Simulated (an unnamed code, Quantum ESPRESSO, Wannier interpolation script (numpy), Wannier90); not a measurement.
# LiAg: spin Hall conductivity from Wannier functions, part 2 of 2

Wanted: a Wannier model of LiAg with spin–orbit coupling and its spin Hall conductivity.

Quantum ESPRESSO and Wannier90; PBE, plane waves, spinors with spin–orbit coupling; Wannier interpolation.

So far. Step 2 (The state with spin–orbit coupling): The run, held to time reversal, converged; its Fermi energy lies at 9.84 eV on this program's zero.

**7. Check of the interpolation**

Level of this step: PBE plane-wave DFT on spinors with spin-orbit coupling, PseudoDojo norm-conserving fully relativistic potentials; Wannier interpolation (Wannier90).

Before any sum the model is held against the path.

w.win

```
(the same file with)
geninterp = true
```

Started as:

```sh
OMP_NUM_THREADS=1 postw90.x w > geninterp.out
```

The log of the run:

```text
[excerpt: banners, tables of k-points and intermediate centres left out]
                                    SYSTEM
                                    ------
                              Lattice Vectors (Ang)
                    a_1    -2.328137   2.328137   3.026602
                    a_2     2.328137  -2.328137   3.026602
                    a_3     2.328137   2.328137  -3.026602
                   Unit Cell Volume:      65.61940  (Ang^3)
                        Reciprocal-Space Vectors (Ang^-1)
                    b_1     0.000000   1.349402   1.037993
                    b_2     1.349402   0.000000   1.037993
                    b_3     1.349402   1.349402  -0.000000
 *----------------------------------------------------------------------------*
 |   Site       Fractional Coordinate          Cartesian Coordinate (Ang)     |
 +----------------------------------------------------------------------------+
 | li   1   0.25000   0.75000   0.50000   |    2.32814  -0.00000   1.51330    |
 | li   2   0.50000   0.50000  -0.00000   |    0.00000   0.00000   3.02660    |
 | ag   1   0.75000   0.25000   0.50000   |    0.00000   2.32814   1.51330    |
 | ag   2   0.00000   0.00000   0.00000   |    0.00000   0.00000   0.00000    |
 *----------------------------------------------------------------------------*
 *-------------------------------- POSTW90 -----------------------------------*
 |  Number of Wannier Functions               :                52             |
 |  Number of electrons per state             :                 1             |
 |  Scissor shift applied to conduction bands :             0.000             |
 |  Number of valence bands                   :       not defined             |
 |  Fermi energy (eV)                         :             0.000             |
[... cut ...]
 *----------------------------------------------------------------------------*
 *----------------------------------------------------------------------------*
 *------------------------Generic Band Interpolation--------------------------*
 |  Compute Properties at given k-points      :                 T             |
 |  Calculate band gradients                  :                 F             |
 |  Write data into a single file             :                 T             |
 *----------------------------------------------------------------------------*
 *---------------------------------- K-MESH ----------------------------------*
 +----------------------------------------------------------------------------+
 |                    Distance to Nearest-Neighbour Shells                    |
 |                    ------------------------------------                    |
 |          Shell             Distance (Ang^-1)          Multiplicity         |
 |          -----             -----------------          ------------         |
 +----------------------------------------------------------------------------+
 | The b-vectors are chosen automatically                                     |
 | The following shells are used:                       1,  2                 |
 +----------------------------------------------------------------------------+
 |                        Shell   # Nearest-Neighbours                        |
 |                        -----   --------------------                        |
 |                          1               8                                 |
 |                          2               4                                 |
 +----------------------------------------------------------------------------+
 | Completeness relation is fully satisfied [Eq. (B1), PRB 56, 12847 (1997)]  |
 +----------------------------------------------------------------------------+
 |                  b_k Vectors (Ang^-1) and Weights (Ang^2)                  |
 |                  ----------------------------------------                  |
 |            No.         b_k(x)      b_k(y)      b_k(z)        w_b           |
 |            ---        --------------------------------     --------        |
 +----------------------------------------------------------------------------+
 |                           b_k Directions (Ang^-1)                          |
 |                           -----------------------                          |
 |            No.           x           y           z                         |
 |            ---        --------------------------------                     |
 +----------------------------------------------------------------------------+
 Reading restart information from file w.chk :
 written on   at 22:16:44 ... done
 *---------------------------------------------------------------------------*
 |                      Generic Band Interpolation routines                  |
 *---------------------------------------------------------------------------*
 |                                All done.                                  |
 *---------------------------------------------------------------------------*
 *===========================================================================*
 *===========================================================================*
 All done: postw90 exiting
```

Wannier model against the run's bands. Electronic bands along the path, in eV, zero at the Fermi level; # counts the bands kept:

| point | #21 | #22 | #23 | #24 | #25 | #26 | #27 | #28 |
| --- | --- | --- | --- | --- | --- | --- | --- | --- |
| Γ | -3.37 | -3.37 | 5.26 | 5.26 | 6.12 | 6.12 | 6.48 | 6.48 |
| halfway | -3.25 | -3.25 | 1.82 | 1.82 | 1.90 | 1.90 | 2.30 | 2.30 |
| X | -1.96 | -1.96 | -1.96 | -1.96 | 0.35 | 0.35 | 0.35 | 0.35 |
| halfway | -1.91 | -1.91 | -1.91 | -1.91 | 0.05 | 0.05 | 0.08 | 0.08 |
| P | -1.82 | -1.82 | -1.81 | -1.81 | -0.19 | -0.19 | -0.13 | -0.13 |
| halfway | -2.50 | -2.50 | -1.96 | -1.96 | 0.82 | 0.82 | 1.76 | 1.76 |
| N | -2.58 | -2.58 | -2.46 | -2.46 | 3.88 | 3.88 | 4.45 | 4.45 |
| halfway | -3.42 | -3.42 | 0.96 | 0.96 | 4.37 | 4.37 | 4.63 | 4.63 |
| Γ | -3.37 | -3.37 | 5.26 | 5.26 | 6.12 | 6.12 | 6.48 | 6.48 |
| halfway | -3.32 | -3.32 | 1.63 | 1.63 | 1.67 | 1.67 | 3.46 | 3.46 |
| M | -1.49 | -1.49 | -1.49 | -1.49 | -0.14 | -0.14 | -0.14 | -0.14 |

The same for DFT:

| point | #21 | #22 | #23 | #24 | #25 | #26 | #27 | #28 |
| --- | --- | --- | --- | --- | --- | --- | --- | --- |
| Γ | -3.37 | -3.37 | 4.81 | 4.81 | 5.08 | 5.08 | 5.12 | 5.12 |
| X | -1.96 | -1.96 | -1.96 | -1.96 | 0.35 | 0.35 | 0.35 | 0.35 |
| P | -1.82 | -1.82 | -1.81 | -1.81 | -0.19 | -0.19 | -0.13 | -0.13 |
| N | -2.58 | -2.58 | -2.46 | -2.46 | 3.18 | 3.18 | 3.84 | 3.84 |
| Γ | -3.37 | -3.37 | 4.81 | 4.81 | 5.08 | 5.08 | 5.12 | 5.12 |
| M | -1.49 | -1.49 | -1.49 | -1.49 | -0.14 | -0.14 | -0.14 | -0.14 |

Read from the output:

| Quantity | Value |
| --- | --- |
| miss along the path near the Fermi energy, r.m.s. | 0.0395 eV |
| miss along the path near the Fermi energy, largest | 0.1128 eV |

**8. Berry-phase sums**

The spin Berry curvature peaks sharply where spin–orbit coupling splits states near the Fermi energy, so the sum is repeated on finer meshes, and a temperature smooths the occupation step.

A script takes Wannier90's subspace and gauge as they are, with no iterations of its own, and reads the exact spin matrices. Pairs of states closer than 0.02 eV are damped in the spin and orbital sums (the key broadening serves the optics alone). Meshes are rounded to multiples of the Wannier mesh, and the results are averaged over the point group, which imposes its zeros and equalities. 

berry.in

```
seed = w
model = wannier90
reduce_mesh = true
fermi_energy = 9.84336
temperature = 300
threads = 4
electrons = 24
meshes = 16 16 16  32 32 32  52 52 52
outer_window = 3.59 44.88
frozen_window = 3.59 11.84
broadening = 0.2
```

Started as:

```sh
python berry.py berry.in
```

The log of the run:

```text
Wannier interpolation of Berry-phase quantities

 bands 106, functions 52, k-points 64 (4 4 4), neighbours 12
 states in the outer window: 96 to 104; frozen: 22 to 28
 subspace: Omega_I = 39.0977 A^2 [...]; least singular value of the projections 2.65e-01; [...]; share on the trial orbitals 0.9857
 total spread 66.9699 A^2
   n      centre (A)                     spread (A^2)
   1    2.3281    0.0000    1.5133     1.5643
   2    2.3281    0.0000    1.5133     1.5643
   3    2.3281    0.0000    1.5133     1.2511
   4    2.3281    0.0000    1.5133     1.2511
   5    2.3281    0.0000    1.6182     1.2617
   6    2.3281    0.0000    1.6182     1.2617
[...]
sums are averaged over 32 operations of the point group (16 with time reversal)
 Fermi level of the model for 24 electrons at 300 K: 9.9451 eV (+102 meV from the typed one)
 model ready after 7 s

 anomalous Hall conductivity at the Fermi level (S/cm)
   mesh            T = 0: yz          zx          xy    |  T: yz          zx          xy       seconds   points summed
   16   16   16          0.0         0.0         0.0  |         0.0         0.0         0.0       6.5      4096
   32   32   32          0.0         0.0         0.0  |         0.0         0.0         0.0       6.3      3776
   52   52   52          0.0         0.0         0.0  |         0.0         0.0         0.0      19.4     12544
 mesh 16 16 16: spin Hall z:xy x:yz y:zx      40.9      98.3      98.3; orbital     -88.8      -7.2    -201.8; Nernst   0.000   0.000   0.000
 mesh 32 32 32: spin Hall z:xy x:yz y:zx     -28.3      38.5      19.6; orbital     -84.4      -8.0    -216.2; Nernst   0.000   0.000   0.000
 mesh 52 52 52: spin Hall z:xy x:yz y:zx      -0.8      50.9      43.8; orbital     -85.8      -6.1    -209.8; Nernst   0.000   0.000   0.000
 largest part removed by the averaging on the shifted mesh 16 16 16 (noise of model and mesh): ahc 0, shc 31, ohc 9

 at the Fermi level, T = 300 K: states below 24.001, density of states 1.289 /eV a cell
[...]
plasma energies xx yy zz (eV):    6.785    6.785    6.344
[...]
spin Hall conductivity ((hbar/e) S/cm); rows current, columns field
   x         0.0        0.0        0.0
             0.0        0.0       50.9
             0.0      -43.8        0.0
   y         0.0        0.0      -50.9
             0.0        0.0        0.0
            43.8        0.0        0.0
   z         0.0       -0.8        0.0
             0.8        0.0        0.0
             0.0        0.0        0.0
 orbital (atom-centred) Hall conductivity ((hbar/e) S/cm); rows current, columns field
   x         0.0        0.0        0.0
             0.0        0.0       -6.1
             0.0      209.8        0.0
   y         0.0        0.0        6.1
             0.0        0.0        0.0
          -209.8        0.0        0.0
   z         0.0      -85.8        0.0
            85.8        0.0        0.0
             0.0        0.0        0.0
[...]
done after 40 s
```

It took 40 s on 4 threads; peak memory 0.69 GiB; 2.4 min of CPU time.

Counting electrons on the dense mesh moves the Fermi energy by +102 meV from the typed one; the mesh and smearing of the self-consistent run and the miss of the model all enter. All sums of the script use the moved value.

The model follows the run's bands within 1.5 eV of the Fermi energy to 40 meV r.m.s. and 113 meV at worst, inside the 50 and 400 meV that were set as limits.

On the meshes from coarse to fine the spin Hall component x:yz at 300 K reads 98, 38 and 51 (hbar/e) S/cm. The last step changes it by about 24 %, so the sum is not converged.

T = 300 K, mesh [52, 52, 52]. The spin Hall conductivity by shift of the Fermi energy, zero at the neutral filling; values in (hbar/e) S/cm:

| shift of the Fermi energy (eV) | z:xy | x:yz | y:zx |
| --- | --- | --- | --- |
| -1.50 | 50.3 | 59.6 | 60.4 |
| -1.40 | 51.9 | 51.3 | 51.6 |
| -1.35 | 52.6 | 50.7 | 50.9 |
| -1.25 | 54.1 | 50.8 | 50.9 |
| -1.20 | 54.9 | 51.1 | 51.2 |
| -1.10 | 56.7 | 52.1 | 52.2 |
| -1.00 | 58.6 | 53.4 | 53.5 |
| -0.95 | 59.6 | 54.1 | 54.3 |
| -0.85 | 61.9 | 55.8 | 56 |
| -0.75 | 64.1 | 57.7 | 57.8 |
| -0.70 | 65.1 | 58.5 | 58.7 |
| -0.60 | 66.5 | 60.2 | 60.5 |
| -0.55 | 66.8 | 61 | 61.2 |
| -0.45 | 62.9 | 59.8 | 60.1 |
| -0.35 | 24.9 | 20 | 21.2 |
| -0.30 | -39.2 | -42.8 | -39.6 |
| -0.20 | -125 | -85.5 | -75.7 |
| -0.10 | -49 | 1.8 | 9 |
| -0.05 | -19.7 | 30.8 | 32 |
| 0.00 | -0.8 | 50.9 | 43.8 |
| 0.05 | 15.8 | 65 | 54.6 |
| 0.10 | 31.1 | 73.3 | 63.4 |
| 0.20 | 56.8 | 84.6 | 79.2 |
| 0.30 | 71.3 | 108 | 108 |
| 0.35 | 74.4 | 114 | 113 |
| 0.45 | 75.5 | 124 | 126 |
| 0.55 | 79 | 124 | 127 |
| 0.60 | 77.8 | 129 | 134 |
| 0.70 | 82.6 | 124 | 133 |
| 0.75 | 83.7 | 128 | 136 |
| 0.85 | 87.7 | 130 | 144 |
| 0.95 | 98.7 | 131 | 148 |
| 1.00 | 103 | 136 | 151 |
| 1.10 | 117 | 132 | 153 |
| 1.20 | 133 | 141 | 162 |
| 1.25 | 140 | 142 | 160 |
| 1.35 | 153 | 137 | 160 |
| 1.40 | 157 | 139 | 159 |
| 1.50 | 164 | 141 | 158 |

Lorentzian half width 0.2 eV; sound only where both levels lie in the frozen window. The interband conductivity by photon energy:

| photon energy (eV) | Re xx = Re yy (S/cm) | Re zz (S/cm) |
| --- | --- | --- |
| 0.0000 | 1264 | 1663 |
| 0.2500 | 1670 | 2023 |
| 0.5000 | 2571 | 2871 |
| 0.7500 | 2864 | 3879 |
| 1.0000 | 2676 | 3851 |
| 1.2500 | 2300 | 3204 |
| 1.5000 | 2048 | 2551 |
| 1.7500 | 1925 | 2182 |
| 2.0000 | 1611 | 1803 |
| 2.2500 | 1316 | 1469 |
| 2.5000 | 1104 | 1226 |
| 2.7500 | 969 | 1057 |
| 3.0000 | 883 | 929 |
| 3.2500 | 864 | 856 |
| 3.5000 | 1011 | 914 |
| 3.7500 | 1245 | 1108 |
| 4.0000 | 1375 | 1235 |
| 4.2500 | 1479 | 1394 |
| 4.5000 | 1556 | 1559 |
| 4.7500 | 1568 | 1583 |
| 5.0000 | 1517 | 1508 |
| 5.2500 | 1492 | 1429 |
| 5.5000 | 1564 | 1357 |
| 5.7500 | 1765 | 1267 |
| 6.0000 | 1802 | 1163 |

**9. Spin Hall conductivity by postw90**

postw90 gives one component by its own formula, as a check of size and sign.

w.win

```
(the same file with)
berry = true
berry_task = shc
shc_method = qiao
berry_kmesh = 12 12 12
shc_alpha = 3
shc_beta = 1
shc_gamma = 2
kubo_adpt_smr = false
kubo_smr_fixed_en_width = 0.05
fermi_energy_min = 8.8434
fermi_energy_max = 10.8434
fermi_energy_step = 0.1
```

Started as:

```sh
OMP_NUM_THREADS=1 mpirun -n 4 postw90.x w > shc.out
```

The log of the run:

```text
[excerpt: banners, tables of k-points and intermediate centres left out]
                                    SYSTEM
                                    ------
                              Lattice Vectors (Ang)
                    a_1    -2.328137   2.328137   3.026602
                    a_2     2.328137  -2.328137   3.026602
                    a_3     2.328137   2.328137  -3.026602
                   Unit Cell Volume:      65.61940  (Ang^3)
                        Reciprocal-Space Vectors (Ang^-1)
                    b_1     0.000000   1.349402   1.037993
                    b_2     1.349402   0.000000   1.037993
                    b_3     1.349402   1.349402  -0.000000
 *----------------------------------------------------------------------------*
 |   Site       Fractional Coordinate          Cartesian Coordinate (Ang)     |
 +----------------------------------------------------------------------------+
 | li   1   0.25000   0.75000   0.50000   |    2.32814  -0.00000   1.51330    |
 | li   2   0.50000   0.50000  -0.00000   |    0.00000   0.00000   3.02660    |
 | ag   1   0.75000   0.25000   0.50000   |    0.00000   2.32814   1.51330    |
 | ag   2   0.00000   0.00000   0.00000   |    0.00000   0.00000   0.00000    |
 *----------------------------------------------------------------------------*
 *-------------------------------- POSTW90 -----------------------------------*
 |  Number of Wannier Functions               :                52             |
 |  Number of electrons per state             :                 1             |
 |  Scissor shift applied to conduction bands :             0.000             |
 |  Number of valence bands                   :       not defined             |
 |  Fermi energy     :      21 steps from    8.843 to   10.843 eV             |
[... cut ...]
 +----------------------------------------------------------------------------+
 | Completeness relation is fully satisfied [Eq. (B1), PRB 56, 12847 (1997)]  |
 +----------------------------------------------------------------------------+
 |                  b_k Vectors (Ang^-1) and Weights (Ang^2)                  |
 |                  ----------------------------------------                  |
 |            No.         b_k(x)      b_k(y)      b_k(z)        w_b           |
 |            ---        --------------------------------     --------        |
 +----------------------------------------------------------------------------+
 |                           b_k Directions (Ang^-1)                          |
 |                           -----------------------                          |
 |            No.           x           y           z                         |
 |            ---        --------------------------------                     |
 +----------------------------------------------------------------------------+
 Reading restart information from file w.chk :
 written on   at 22:16:44 ... done
 Reading overlaps from w.mmn in get_AA_R
 Reading spin matrices from w.spn in get_SS_R : Created
 Reading spin matrices from w.spn in get_SHC_R : Created
 Reading overlaps from w.mmn in get_SHC_R
 Properties calculated in module  b e r r y
   * Spin Hall Conductivity
     Qiao's SHC (Phys.Rev.B 98.214402)
     Fermi energy scan
 Calculation started
   k-points       wall      diff
 Interpolation grid: 12 12 12
 Using fixed smearing
       fixed smearing width    0.050 eV
 Output data files related to Spin Hall conductivity:
   * w-shc-fermiscan.dat
 All done: postw90 exiting
```

T = 0 K, mesh [12, 12, 12]. Spin Hall conductivity, y:zx against shift of the Fermi energy, zero at the Fermi energy typed for the model:

| shift of the Fermi energy (eV) | spin Hall conductivity, y:zx ((hbar/e) S/cm) |
| --- | --- |
| -1.000 | 42.4 |
| -0.900 | 48 |
| -0.800 | 47.6 |
| -0.700 | 47.4 |
| -0.600 | 49 |
| -0.500 | 50.5 |
| -0.400 | 49.9 |
| -0.300 | 52.7 |
| -0.200 | -609 |
| -0.100 | -765 |
| 0.000 | 64.6 |
| 0.100 | -558 |
| 0.200 | 9.3 |
| 0.300 | 491 |
| 0.400 | 85.4 |
| 0.500 | 78.6 |
| 0.600 | 98.8 |
| 0.700 | 117 |
| 0.800 | 102 |
| 0.900 | 89.4 |
| 1.000 | 90.5 |

The scan is centred on the Fermi energy typed for the model. At zero temperature and on this coarse mesh it is a rough check: at zero shift it gives 64.6, and the dense sum at 300 K gave 43.8 for this component, at a Fermi energy moved by +102 meV. The two also damp close pairs of states differently (0.05 and 0.02 eV), which matters where spin–orbit splittings are that small.

**10. Results**

```json
{
  "spin Hall conductivity x:yz (spin:current,field) at 300 K": "51 (hbar/e) S/cm",
  "Wannier functions": "52, miss along the path 40 meV r.m.s. near the Fermi energy"
}
```

What this shows: The spin Hall conductivity x:yz is 51 (hbar/e) S/cm (in doubt, see below). In doubt: the spin Hall value (not converged in the mesh). Only the intrinsic part is computed; wherever there are carriers, scattering adds side-jump and skew parts of either sign. The cell comes from a database of computed structures and need not be a phase that has been made.

[Logs and program files are shortened in this print: banners, set-up blocks, solver, clock and traceback lines can be left out without a mark of their own.]

[Logs are printed without paths, hosts, clocks, repeated set-up lines and the standing remarks that a program may print on its own settings, such as how far it seeks lower states.]

[Hosts, paths, dates, database ids (printed as entryN), source tags and the programs' standing remarks are cut or masked in the printed files.]

[Where a cell is said to come from a database of computed structures, the database is the Materials Project.]

[Lattice constants of own cells that a recipe calls measured were typed without a cited source.]

[This study's Quantum ESPRESSO runs used version 7.5.]
